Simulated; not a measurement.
# Magnetic state of FeNi3 (Awaruite) from several starts, part 2 of 2

Aim: find out whether FeNi3 (Awaruite) carries moments, and which collinear order costs least.

Plane-wave spin-polarised DFT; first run at PBEsol; each input names its own settings.

So far, largest site moment (μB): step 2 (start 1: ferro ++++) 2.89; step 3 (order 2, typed as ferri +−−−) 2.89; step 4 (run 3 (antiferro q=(0,0,1/2) +−+−−+−+)) 2.91.

### 5. Order 4, typed as antiferro q=(0,0,1/2) +−+−−++−

Level of this step: PBEsol; plane-wave spin-polarised DFT, collinear, default PAW files, self-consistent single point.

The density is converged from the given moments; the state reached depends on that start.

The cell is doubled to 8 atoms to hold this order.

input.yaml reads:

```yaml
crystal:
  lattice:
    - [3.545, 0.0, 0.0]
    - [0.0, 3.545, 0.0]
    - [0.0, 0.0, 7.09]
  atoms:
    - { symbol: Fe, position: [0.0, 0.0, 0.0], spin: 2.8 }
    - { symbol: Fe, position: [0.0, 0.0, 0.5], spin: -2.8 }
    - { symbol: Ni, position: [0.0, 0.5, 0.25], spin: 1.0 }
    - { symbol: Ni, position: [0.0, 0.5, 0.75], spin: -1.0 }
    - { symbol: Ni, position: [0.5, 0.0, 0.25], spin: -1.0 }
    - { symbol: Ni, position: [0.5, 0.0, 0.75], spin: 1.0 }
    - { symbol: Ni, position: [0.5, 0.5, 0.0], spin: 1.0 }
    - { symbol: Ni, position: [0.5, 0.5, 0.5], spin: -1.0 }
magnetization:
  spin_polarized: true
kpoints:
  mp_grid: { grid: [10, 10, 5] }
hamiltonian:
  xc: pbesol
scf:
  occupations: { method: fermi_dirac, width: 0.1 }
  lower_state_search: "off"
checkpoint:
  write: ground.run
  compress: false
  write_wavefunctions: false
  write_every: 100000
```

Launch:

```sh
$ dft run input.yaml --threads 4 --pin off --max-ram 8192MiB --backend cpu --events-out ev --progress --plain --runs-dir out
```

Numbers of over 12 decimals in the logs are rounded to 6 here.

The log of the run:

```text
[...]
Crystal: 8 atoms, lattice volume = 89.100 Å³
Basis set: ecut = 420 eV, 1747 PW (Γ)
Bands: 91, of which v1, the nominal top of the filled ones, is band 70 counted from 1 (69 counted from 0)
Symmetry: 8 space group operations
[...]
k-points: 63 of 500 (time reversal used)
[...]
Starting moments: Σ|m| = 11.6 μB on 8 of 8 sites
[...]
Per-site moments (μB) at R_I (Å): [(2.913706, 1.034011), (-2.913706, 1.034011), (3.5588503890025194e-6, 1.034011), (-3.558850388999421e-6, 1.034011), (-3.5588503892696054e-6, 1.034011), (3.558850389272704e-6, 1.034011), (0.366293, 1.034011), (-0.366293, 1.034011)]
Free energy (F): -43727.769257 eV
[...]
Internal energy: -43727.442897 eV  (E = F + TS)
E sigma→0 (E₀):  -43727.606077 eV
Entropy (-TS):   -0.326361 eV (-40.795 meV/atom)
Fermi energy:    17.914603 eV
[...]
[key lines of the parts left out:]
SCF converged after 23 iterations
Magnetization: 0.0000 μB (70.0000 up, 70.0000 down)
```

Elapsed: 28 s, on 4 threads of Arm Neoverse V1, shared host; peak memory 0.86 GiB; 1.8 min of CPU time.

The run ends antiferromagnetic, with moments up to 2.91 μB; some typed moments fell under 0.15 μB, 50.0 meV an atom above the first run in free energy.

### 6. Start 5: antiferro q=(0,1/2,1/2) +−+−+−+−

The density is converged from the given moments; the state reached depends on that start.

The cell is doubled to 8 atoms to hold this order.

This run holds the same structure in another cell (b 3.545 → 7.090 Å, c 7.090 → 5.013 Å, α 90.0 → 45.0°).

input.yaml, the sections that differ from step 5:

```yaml
crystal:
  lattice:
    - [3.545, 0.0, 0.0]
    - [0.0, 7.09, 0.0]
    - [0.0, 3.545, 3.545]
  atoms:
    - { symbol: Fe, position: [0.0, 0.0, 0.0], spin: 2.8 }
    - { symbol: Fe, position: [0.0, 0.5, 0.0], spin: -2.8 }
    - { symbol: Ni, position: [0.0, 0.0, 0.5], spin: 1.0 }
    - { symbol: Ni, position: [0.0, 0.5, 0.5], spin: -1.0 }
    - { symbol: Ni, position: [0.5, 0.75, 0.5], spin: 1.0 }
    - { symbol: Ni, position: [0.5, 0.25, 0.5], spin: -1.0 }
    - { symbol: Ni, position: [0.5, 0.25, 0.0], spin: 1.0 }
    - { symbol: Ni, position: [0.5, 0.75, 0.0], spin: -1.0 }
kpoints:
  mp_grid: { grid: [10, 5, 10] }
# magnetization, hamiltonian, scf, checkpoint: as in step 5
```

The log of the run:

```text
[...]
Crystal: 8 atoms, lattice volume = 89.100 Å³
Basis set: ecut = 420 eV, 1767 PW (Γ)
Bands: 91, of which v1, the nominal top of the filled ones, is band 70 counted from 1 (69 counted from 0)
Symmetry: 4 space group operations
[...]
k-points: 108 of 500 (time reversal used)
[...]
Starting moments: Σ|m| = 11.6 μB on 8 of 8 sites
[...]
Free energy (F): -43727.718099 eV
[...]
Internal energy: -43727.395389 eV  (E = F + TS)
E sigma→0 (E₀):  -43727.556744 eV
Entropy (-TS):   -0.322710 eV (-40.339 meV/atom)
Fermi energy:    17.908913 eV
[...]
[key lines of the parts left out:]
SCF converged after 22 iterations
Magnetization: 0.0000 μB (70.0000 up, 70.0000 down)
```

It took 45 s on 4 threads; peak memory 1.2 GiB.

The run ends antiferromagnetic, with moments up to 2.89 μB; some typed moments fell under 0.15 μB, 56.4 meV an atom above the first run in free energy.

### 7. Run 6 (antiferro q=(0,0,1/2) +−+−+−+−)

This order needs a doubled cell of 8 atoms.

input.yaml, the sections that differ from step 6:

```yaml
crystal:
  lattice:
    - [3.545, 0.0, 0.0]
    - [0.0, 3.545, 0.0]
    - [0.0, 0.0, 7.09]
  atoms:
    - { symbol: Fe, position: [0.0, 0.0, 0.0], spin: 2.8 }
    - { symbol: Fe, position: [0.0, 0.0, 0.5], spin: -2.8 }
    - { symbol: Ni, position: [0.0, 0.5, 0.25], spin: 1.0 }
    - { symbol: Ni, position: [0.0, 0.5, 0.75], spin: -1.0 }
    - { symbol: Ni, position: [0.5, 0.0, 0.25], spin: 1.0 }
    - { symbol: Ni, position: [0.5, 0.0, 0.75], spin: -1.0 }
    - { symbol: Ni, position: [0.5, 0.5, 0.0], spin: 1.0 }
    - { symbol: Ni, position: [0.5, 0.5, 0.5], spin: -1.0 }
kpoints:
  mp_grid: { grid: [10, 10, 5] }
# magnetization, hamiltonian, scf, checkpoint: as in step 6
```

The log of the run:

```text
[...]
Crystal: 8 atoms, lattice volume = 89.100 Å³
Basis set: ecut = 420 eV, 1747 PW (Γ)
Bands: 91, of which v1, the nominal top of the filled ones, is band 70 counted from 1 (69 counted from 0)
Symmetry: 8 space group operations
[...]
k-points: 63 of 500 (time reversal used)
[...]
Starting moments: Σ|m| = 11.6 μB on 8 of 8 sites
[...]
Per-site moments (μB) at R_I (Å): [(2.913692, 1.034011), (-2.913692, 1.034011), (-1.194722541529182e-6, 1.034011), (1.194722541532281e-6, 1.034011), (-1.1947225414724512e-6, 1.034011), (1.1947225414755502e-6, 1.034011), (0.366291, 1.034011), (-0.366291, 1.034011)]
Free energy (F): -43727.769257 eV
[...]
Internal energy: -43727.442891 eV  (E = F + TS)
E sigma→0 (E₀):  -43727.606074 eV
Entropy (-TS):   -0.326367 eV (-40.796 meV/atom)
Fermi energy:    17.914605 eV
[...]
[key lines of the parts left out:]
SCF converged after 25 iterations
Magnetization: 0.0000 μB (70.0000 up, 70.0000 down)
```

Elapsed: 30 s, on 4 threads; peak memory 0.86 GiB; 2 min of CPU time.

The run ends antiferromagnetic, with moments up to 2.91 μB; some typed moments fell under 0.15 μB, 50.0 meV an atom above the first run in free energy.

### 8. The states side by side

Lowest of the starts tried; no proof of the ground state; «order kept» is no where a typed moment turned over or fell under 0.15 μB. Ranking, by row:

| typed order | final state | order kept | energy over the lowest (meV an atom) | energy (meV a magnetic atom) | largest moment (μB) | net moment (μB a cell) | atoms |
| --- | --- | --- | --- | --- | --- | --- | --- |
| ferro ++++ | ferromagnetic | yes | 0 | 0 | 2.887 | 4.792 | 4 |
| ferri +--- | ferromagnetic | no | 0 | 0 | 2.887 | 4.792 | 4 |
| antiferro q=(0,0,1/2) +-+--++- | antiferromagnetic | no | 50.01 | 50.01 | 2.914 | 0 | 8 |
| antiferro q=(0,0,1/2) +-+-+-+- | antiferromagnetic | no | 50.01 | 50.01 | 2.914 | 0 | 8 |
| antiferro q=(0,0,1/2) +-+--+-+ | antiferromagnetic | no | 50.01 | 50.01 | 2.914 | 0 | 8 |
| antiferro q=(0,1/2,1/2) +-+-+-+- | antiferromagnetic | no | 56.4 | 56.4 | 2.893 | 0 | 8 |

### 9. Summary of results

```
lowest state found                : ferromagnetic (typed ferro ++++)
largest site moment in that state : 2.89 μB
net moment a cell in that state   : 4.79 μB
next state                        : antiferromagnetic, 50.0 meV a magnetic atom higher
```

In words: Of the runs that finished, the ferromagnetic state from the start «ferro ++++» lies lowest, with moments up to 2.89 μB, 50 meV a magnetic atom below the next, an antiferromagnetic state. 5 of 6 starts lost or turned typed moments, so their energies belong to the state reached, not the one typed.

Caveats: Only free energies at a smearing of 0.1 eV are compared; with states at the Fermi level the differences shift at zero width. Only 3 distinct end states were reached, which is no proof of the ground state: further patterns and wavevectors are not in the ranking. The cell is a database entry; whether it is the phase that this substance takes at low temperature was not checked, so the results belong to this structure alone. The program's own search for lower states was off in the run that this rests on.

[Logs and program files are shortened in this print: banners, set-up blocks, solver, clock and traceback lines can be left out without a mark of their own.]

[Logs are printed without paths, hosts, clocks, repeated set-up lines and the standing remarks that a program may print on its own settings, such as how far it seeks lower states.]

[Hosts, paths, dates, database ids (printed as entryN), source tags and the programs' standing remarks are cut or masked in the printed files.]

[Where a cell is said to come from a database of computed structures, the database is the Materials Project.]
